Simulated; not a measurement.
# Magnetic state of FeCl3 from several starts, part 2 of 2

Does FeCl3 prefer parallel or opposed moments?

Plane-wave spin-polarised DFT; first run at LDA; each input names its own settings.

So far, largest site moment (μB): step 2 (start 1: ferro ++) 3.49; step 3 (order 2, typed as antiferro q=(1/2,0,1/2) +−−+) 3.43; step 4 (start 3: antiferro +−) 3.48; step 5 (start 4: antiferro q=(0,0,1/2) +−+−) 3.48; step 6 (order 5, typed as antiferro q=(1/2,0,1/2) +−+−) 3.43.

In doubt: couplings from runs with rigid moments are approximate, which bears on exchange couplings and what follows from them.

### 7. Run 6 (antiferro q=(1/2,0,0) +−+−)

Level of this step: LDA; plane-wave spin-polarised DFT, collinear, default PAW files, self-consistent single point.

This order needs a doubled cell of 16 atoms.

This run holds the same structure in another cell (c 9.389 → 8.877 Å, α 99.9 → 95.0°, β 70.6 → 94.1°).

Input file input.yaml:

```yaml
crystal:
  lattice:
    - [7.510044, 0.0, 0.0]
    - [-1.673611, 7.404863, 0.0]
    - [-0.632853, -0.941632, 8.804545]
  atoms:
    - { symbol: Fe, position: [0.208675, 0.493254, 0.140954], spin: 4.0 }
    - { symbol: Fe, position: [0.708675, 0.493254, 0.140954], spin: -4.0 }
    - { symbol: Fe, position: [0.3074495, 0.789541, 0.660606], spin: 4.0 }
    - { symbol: Fe, position: [0.8074495, 0.789541, 0.660606], spin: -4.0 }
    - { symbol: Cl, position: [0.089172, 0.23152, 0.204887] }
    - { symbol: Cl, position: [0.589172, 0.23152, 0.204887] }
    - { symbol: Cl, position: [0.3376605, 0.993388, 0.509791] }
    - { symbol: Cl, position: [0.8376605, 0.993388, 0.509791] }
    - { symbol: Cl, position: [0.005953, 0.67188, 0.21451] }
    - { symbol: Cl, position: [0.505953, 0.67188, 0.21451] }
    - { symbol: Cl, position: [0.213494, 0.45787, 0.899783] }
    - { symbol: Cl, position: [0.713494, 0.45787, 0.899783] }
    - { symbol: Cl, position: [0.0815675, 0.847312, 0.814779] }
    - { symbol: Cl, position: [0.5815675, 0.847312, 0.814779] }
    - { symbol: Cl, position: [0.265454, 0.523986, 0.536756] }
    - { symbol: Cl, position: [0.765454, 0.523986, 0.536756] }
magnetization:
  spin_polarized: true
kpoints:
  mp_grid: { grid: [4, 4, 4] }
hamiltonian:
  xc: lda
scf:
  occupations: { method: fermi_dirac, width: 0.1 }
  lower_state_search: "off"
checkpoint:
  write: ground.run
  compress: false
  write_wavefunctions: false
  write_every: 100000
```

Launch:

```bash
$ dft run input.yaml --threads 4 --pin off --max-ram 8192MiB --backend cpu --events-out ev --progress --plain --runs-dir out
```

Numbers of over 12 decimals in the logs are rounded to 6 here.

What it wrote:

```text
[...]
Crystal: 16 atoms, lattice volume = 489.628 Å³
Basis set: ecut = 420 eV, 9591 PW (Γ)
Bands: 99, of which v1, the nominal top of the filled ones, is band 74 counted from 1 (73 counted from 0)
Symmetry: 1 space group operations
[...]
k-points: 36 of 64 (time reversal used)
[...]
Starting moments: Σ|m| = 16 μB on 4 of 16 sites
[...]
Free energy (F): -30216.677285 eV
[...]
Internal energy: -30216.637049 eV  (E = F + TS)
E sigma→0 (E₀):  -30216.657167 eV
Entropy (-TS):   -0.040236 eV (-2.515 meV/atom)
Fermi energy:    0.955396 eV
[...]
[key lines of the parts left out:]
SCF converged after 16 iterations
Magnetization: 0.0000 μB (74.0000 up, 74.0000 down)
```

The job ended after 65 s (4 threads of Arm Neoverse V1, shared host; peak memory 2.5 GiB).

The run ends antiferromagnetic, with moments up to 3.43 μB, 25.6 meV an atom below the first run in free energy.

### 8. Ranking

Lowest of the starts tried; no proof of the ground state. Ranking, by row:

```
                 typed order        final state  order kept  energy over the lowest (meV an atom)  energy (meV a magnetic atom)  largest moment (μB)  net moment (μB a cell)  atoms
antiferro q=(1/2,0,1/2) +-+-  antiferromagnetic         yes                                     0                             0                3.426                       0     16
  antiferro q=(1/2,0,0) +-+-  antiferromagnetic         yes                                 0.654                         2.617                3.428                       0     16
antiferro q=(1/2,0,1/2) +--+  antiferromagnetic         yes                                 0.847                         3.387                3.428                       0     16
                antiferro +-  antiferromagnetic         yes                                 22.49                         89.98                3.477                  -0.018      8
  antiferro q=(0,0,1/2) +-+-  antiferromagnetic         yes                                 24.45                         97.78                3.482                       0     16
                    ferro ++      ferromagnetic         yes                                 26.27                         105.1                3.485                     9.9      8
```

### 9. Check by the couplings

Couplings from a run on the lowest state (rigid moments), the nearest shells, then any above a tenth of the largest J:

```
 pair  distance (Å)  mean J (meV)  range within the shell (meV)
Fe–Fe          3.76         -23.2                           2.3
Fe–Fe          4.88         -1.78                             0
Fe–Fe          5.02         -2.93                             0
Fe–Fe          5.93        -0.681                             0
Fe–Fe          6.11        -0.569                             0
Fe–Fe          6.21        -0.784                             0
Fe–Fe          6.55       -0.0945                             0
Fe–Fe          6.59        -0.501                             0
```

With E = −Σ J e·e over ordered pairs, summed pair by pair out to 11.82 Å, the orders cost (meV a magnetic atom):

```
                 typed order  self-consistent  from the couplings
antiferro q=(1/2,0,1/2) +-+-              0.0                 0.0
  antiferro q=(1/2,0,0) +-+-              2.6                 3.9
antiferro q=(1/2,0,1/2) +--+              3.4                 3.8
                antiferro +-             90.0                86.6
  antiferro q=(0,0,1/2) +-+-             97.8                95.0
                    ferro ++            105.1               104.3
```

### 10. Results

```
lowest state found                : antiferromagnetic (typed antiferro q=(1/2,0,1/2) +−+−)
largest site moment in that state : 3.43 μB
net moment a cell in that state   : 0 μB
next state                        : antiferromagnetic, 2.62 meV a magnetic atom higher
```

Of the runs that finished, the antiferromagnetic state from the start «antiferro q=(1/2,0,1/2) +−+−» lies lowest, with moments up to 3.43 μB, 2.6 meV a magnetic atom below the next, another antiferromagnetic state. The moments on Fe change by no more than 2 % between the orders, so they keep their size. A coupling run on the lowest state with moments reads a negative rotation (-3.8 meV a cell at q = (0.00, -0.50, -0.50) of its cell, a point of a coarse mesh), so another order, collinear or not, may lie lower; for orders in the ranking the self-consistent energies outweigh this reading. The couplings rank the orders otherwise than the self-consistent runs; why was not tested.

To bear in mind: The k meshes of the cells are not all equivalent, which blurs small differences. Only 6 distinct collinear end states were compared; further patterns, canted and longer-period orders are not in the ranking. The cell is a computed entry of a database, at its computed volume; whether it is the phase that this substance takes at low temperature was not checked, so the results belong to this structure alone. The program's own search for lower states was off in the run that this rests on.

[Logs and program files are shortened in this print: banners, set-up blocks, solver, clock and traceback lines can be left out without a mark of their own.]

[Logs are printed without paths, hosts, clocks, repeated set-up lines and the standing remarks that a program may print on its own settings, such as how far it seeks lower states.]

[Hosts, paths, dates, database ids (printed as entryN), source tags and the programs' standing remarks are cut or masked in the printed files.]

[Where a cell is said to come from a database of computed structures, the database is the Materials Project.]
